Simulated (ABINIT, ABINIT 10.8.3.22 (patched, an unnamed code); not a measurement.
# AlGaN2 (P3m1): G0W0 on several meshes in ABINIT

Aim: the GW shift of AlGaN2 (P3m1) against the k mesh.

Program: ABINIT 10.8.3.22 (patched build). Level of theory: LDA and many-body steps on it, plane waves. Results are calculated unless marked as measured.

Report form: the programs' logs are mostly left out.

## (1) The structure

Symmetry: P3m1, No. 156, trigonal system. Conventional cell: a = 3.145 Å, b = 3.145 Å, c = 5.097 Å, α = 90.00°, β = 90.00°, γ = 120.00°. Nearest to Al lie 4 N at 1.89 to 1.90 Å. Nearest to Ga lie 4 N at 1.93 to 1.96 Å. Nearest to N lie 3 Al at 1.90 Å and 1 Ga at 1.96 Å. Nearest to N lie 1 Al at 1.89 Å and 3 Ga at 1.93 Å. Farther neighbours and most contacts between anions are not listed.

As a file:

```cif
data_structure
_symmetry_space_group_name_H-M 'P3m1'
_symmetry_Int_Tables_number 156
_cell_length_a 3.1453
_cell_length_b 3.1453
_cell_length_c 5.0969
_cell_angle_alpha 90.000
_cell_angle_beta 90.000
_cell_angle_gamma 120.000
_cell_volume 43.67
loop_
_atom_site_label
_atom_site_type_symbol
_atom_site_symmetry_multiplicity
_atom_site_Wyckoff_symbol
_atom_site_fract_x
_atom_site_fract_y
_atom_site_fract_z
_atom_site_occupancy
Al1 Al 1 a 0.00000 0.00000 0.99926 1
Ga1 Ga 1 c 0.66667 0.33333 0.49717 1
N1 N 1 c 0.66667 0.33333 0.11180 1
N2 N 1 a 0.00000 0.00000 0.62816 1
```

The cell and positions are those that the Materials Project relaxed with its own functionals (PBE, PBE+U or r2SCAN), kept fixed.

## (2) Empty states on the mesh, 3×3×2 mesh, 91 bands

This step: ABINIT 10.8.3.22 (patched build); DFT, LDA, plane waves, norm-conserving pseudopotentials.

The sums over transitions need many empty states on a uniform mesh; this step solves for them.

run.abi reads:

```
acell 3*1.0 Angstrom
rprim 
  3.145282644058 -0.000000000015 0.000000000000
  -1.572641322016 2.723894671844 0.000000000000
  0.000000000000 0.000000000000 5.096893730000
ntypat 3
znucl 13 31 7
natom 4
typat 1 2 3 3
xred 
  0.000000000000 0.000000000000 0.999263770000
  0.666666666667 0.333333333333 0.497174210000
  0.666666666667 0.333333333333 0.111803640000
  0.000000000000 0.000000000000 0.628158390000
pp_dirpath "pseudos"
pseudos "Al.upf, Ga.upf, N.upf"
ecut 36
ngkpt 3 3 2
nshiftk 1
shiftk 0 0 0
kptopt 1
chksymbreak 0
iscf -2
irdden 1
istwfk *1
nband 91
nbdbuf 8
tolwfr 1e-09
nstep 60
prtvol 0
indata_prefix "in"
outdata_prefix "out"
tmpdata_prefix "tmp"
```

Started as:

```
abinit run.abi > log
```

Wall time 68 s (1 MPI rank of Arm Neoverse N1, shared host); peak memory 0.09 GiB.

Numbers from this step:

| Property | Result |
| --- | --- |
| gap | 2.921 eV |
| k of the valence top | 0, 0, 0 |
| k of the conduction bottom | 0, 0, 0 |
| least direct gap | 2.921 eV |
| k points computed | 6 |
| lowest point of the top converged band, above the valence top | 69.1390 eV |

On this mesh the gap is 2.921 eV.

The density comes from a self-consistent run that is not shown.

## (3) Screening, 3×3×2 mesh, 41 bands, screening to 114.3 eV

The RPA dielectric matrix is built and inverted for each q.

This step: RPA screening on LDA, plane waves, norm-conserving pseudopotentials.

Edit run.abi of step 2 so:

```diff
@@ -22,10 +22,11 @@
 chksymbreak 0
-iscf -2
-irdden 1
 istwfk *1
-nband 91
-nbdbuf 8
-tolwfr 1e-09
-nstep 60
-prtvol 0
+occopt 1
+irdwfk 1
+optdriver 3
+nband 41
+ecuteps 4.2
+inclvkb 2
+awtr 1
+symchi 1
 indata_prefix "in"
```

Started as:

```
abinit run.abi > log
```

The job ended after 17 s (1 MPI rank; peak memory 0.15 GiB).

This step gave:

```
ε∞ with local fields, on this mesh, along the program's q direction : 6.600
the same without local fields                                       : 7.122
plasma frequency                                                    : 28.65 eV
plane waves in the screening matrix                                 : 135
```

Local fields lower ε∞ by 7 %. On a Γ-centred mesh this coarse the value itself is usually too large, while a short band sum pulls it down.

## (4) 3×3×2

The self-energy is evaluated for the states that the input lists, and the levels follow from it, in one-shot runs by the linearised quasiparticle equation.

This step: G0W0 on LDA, plane waves, norm-conserving pseudopotentials.

Edit run.abi of step 3 so:

```diff
@@ -25,8 +25,15 @@
 irdwfk 1
-optdriver 3
+optdriver 4
 nband 41
+gwcalctyp 0
+ecutsigx 36
+symsigma 1
+nkptgw 1
+kptgw 
+  0.0000000000 0.0000000000 0.0000000000
+bdgw 
+  12 15
 ecuteps 4.2
-inclvkb 2
-awtr 1
-symchi 1
+irdscr 1
+ppmodel 1
 indata_prefix "in"
```

Started as:

```
abinit run.abi > log
```

Run time: 6.2 s. Hardware: 1 MPI rank; peak memory 0.16 GiB.

This step gave:

```
G0W0 gap on the points computed              : 3.795 eV
starting gap on the mesh                     : 2.921 eV
k of the valence top                         : 0, 0, 0
k of the conduction bottom                   : 0, 0, 0
Z at the valence top                         : 0.794
Z at the conduction bottom                   : 0.817
least direct G0W0 gap on the computed points : 3.795 eV
```

The gap on the mesh goes from 2.92 eV to 3.80 eV, a correction of +0.87 eV.

## (5) Empty states on the mesh, 6×6×4 mesh, 45 bands

This step: DFT, LDA, plane waves, norm-conserving pseudopotentials.

Edit run.abi of step 4 so:

```diff
@@ -17,3 +17,3 @@
 ecut 36
-ngkpt 3 3 2
+ngkpt 6 6 4
 nshiftk 1
@@ -22,18 +22,10 @@
 chksymbreak 0
+iscf -2
+irdden 1
 istwfk *1
-occopt 1
-irdwfk 1
-optdriver 4
-nband 41
-gwcalctyp 0
-ecutsigx 36
-symsigma 1
-nkptgw 1
-kptgw 
-  0.0000000000 0.0000000000 0.0000000000
-bdgw 
-  12 15
-ecuteps 4.2
-irdscr 1
-ppmodel 1
+nband 45
+nbdbuf 4
+tolwfr 1e-09
+nstep 60
+prtvol 0
 indata_prefix "in"
```

Started as:

```
abinit run.abi > log
```

Wall time 1.8 min (1 MPI rank); peak memory 0.11 GiB.

Numbers from this step:

| Quantity | Value |
| --- | --- |
| gap | 2.921 eV |
| k of the valence top | 0, 0, 0 |
| k of the conduction bottom | 0, 0, 0 |
| least direct gap | 2.921 eV |
| k points computed | 24 |
| lowest point of the top converged band, above the valence top | 33.90 eV |

On this mesh the gap is 2.921 eV.

## (6) Screening, 6×6×4 mesh, 41 bands, screening to 114.3 eV

This step: RPA screening on LDA, plane waves, norm-conserving pseudopotentials.

Edit run.abi of step 5 so:

```diff
@@ -22,10 +22,11 @@
 chksymbreak 0
-iscf -2
-irdden 1
 istwfk *1
-nband 45
-nbdbuf 4
-tolwfr 1e-09
-nstep 60
-prtvol 0
+occopt 1
+irdwfk 1
+optdriver 3
+nband 41
+ecuteps 4.2
+inclvkb 2
+awtr 1
+symchi 1
 indata_prefix "in"
```

Started as:

```
abinit run.abi > log
```

The job ended after 4.8 min (1 MPI rank; peak memory 0.44 GiB).

Numbers from this step:

| Property | Result |
| --- | --- |
| ε∞ with local fields, on this mesh, along the program's q direction | 4.984 |
| the same without local fields | 5.394 |
| plasma frequency | 28.65 eV |
| plane waves in the screening matrix | 135 |

## (7) 6×6×4

This step: G0W0 on LDA, plane waves, norm-conserving pseudopotentials.

Edit run.abi of step 6 so:

```diff
@@ -25,8 +25,15 @@
 irdwfk 1
-optdriver 3
+optdriver 4
 nband 41
+gwcalctyp 0
+ecutsigx 36
+symsigma 1
+nkptgw 1
+kptgw 
+  0.0000000000 0.0000000000 0.0000000000
+bdgw 
+  12 15
 ecuteps 4.2
-inclvkb 2
-awtr 1
-symchi 1
+irdscr 1
+ppmodel 1
 indata_prefix "in"
```

Started as:

```
abinit run.abi > log
```

It took 12 s on 1 MPI rank; peak memory 0.46 GiB.

Numbers from this step:

```
G0W0 gap on the points computed              : 3.859 eV
starting gap on the mesh                     : 2.921 eV
k of the valence top                         : 0, 0, 0
k of the conduction bottom                   : 0, 0, 0
Z at the valence top                         : 0.795
Z at the conduction bottom                   : 0.819
least direct G0W0 gap on the computed points : 3.859 eV
```

Against G0W0 in ABINIT (3×3×2 mesh, 41 bands, screening to 114.3 eV, Godby-Needs plasmon pole), the gap moves by +0.064 eV.

## (8) Side by side

Times are wall times on 1 MPI rank of Arm Neoverse N1, shared host, good to a factor of about two. A run's time includes the screening step that it read.

| run | mesh | bands | screening cutoff (eV) | DFT gap (eV) | gap on the mesh (eV) | direct (eV) | ε∞ used | time |
| --- | --- | --- | --- | --- | --- | --- | --- | --- |
| 3×3×2 | 3×3×2 | 41 | 114.3 | 2.921 | 3.795 | 3.795 | 6.60 | 23 s |
| 6×6×4 | 6×6×4 | 41 | 114.3 | 2.921 | 3.859 | 3.859 | 4.98 | 5 min |

## (9) What came out

| Item | Value |
| --- | --- |
| 3×3×2 | 3.795 eV |
| 6×6×4 | 3.859 eV |
| known limits | not at the basis limit; exchange with frozen shells missing; no spin-orbit coupling; coarse k mesh |

What this shows: 6×6×4: +0.064 eV against 3×3×2. Bands and cutoff are finite, so the gap is not at the basis limit. The miss can reach some tenths of an eV and take either sign; the mesh is an error of its own. In the G0W0 runs levels were corrected at 1 k point alone, so a gap called «on the mesh» is the least over those, and an edge elsewhere would be missed. The 3×3×2 mesh is coarse for this cell, which bears on the long-range parts of exchange and screening. The norm-conserving file of at least one element keeps a d shell over frozen s and p shells of the same row. Exchange with those shells is missing from the self-energy, an error of 0.3 to 0.9 eV in cases checked, whose sign depends on which edge lies on those atoms. The many-body steps are scalar-relativistic: spin-orbit coupling is not in them.

[Paths, hosts, dates, memory and timing lines, banners, echoed tables and standing remarks are left out of the program output.]

[Logs are printed without paths, hosts, clocks, repeated set-up lines and the standing remarks that a program may print on its own settings, such as how far it seeks lower states.]

[Runs of the session that timed out or met a known fault of the program may be left out.]

[Hosts, paths, dates, database ids (printed as entryN), source tags and the programs' standing remarks are cut or masked in the printed files.]

[G0W0 gaps are taken among the corrected bands and points alone; a level outside them can change the order at an edge.]

[Where the unnamed code stands beside ABINIT at settings called matched, ABINIT's density can come from a denser mesh and the files from another edition; pairs whose starting gaps differed by over 0.03 eV were left out, so agreement reads better than it is.]
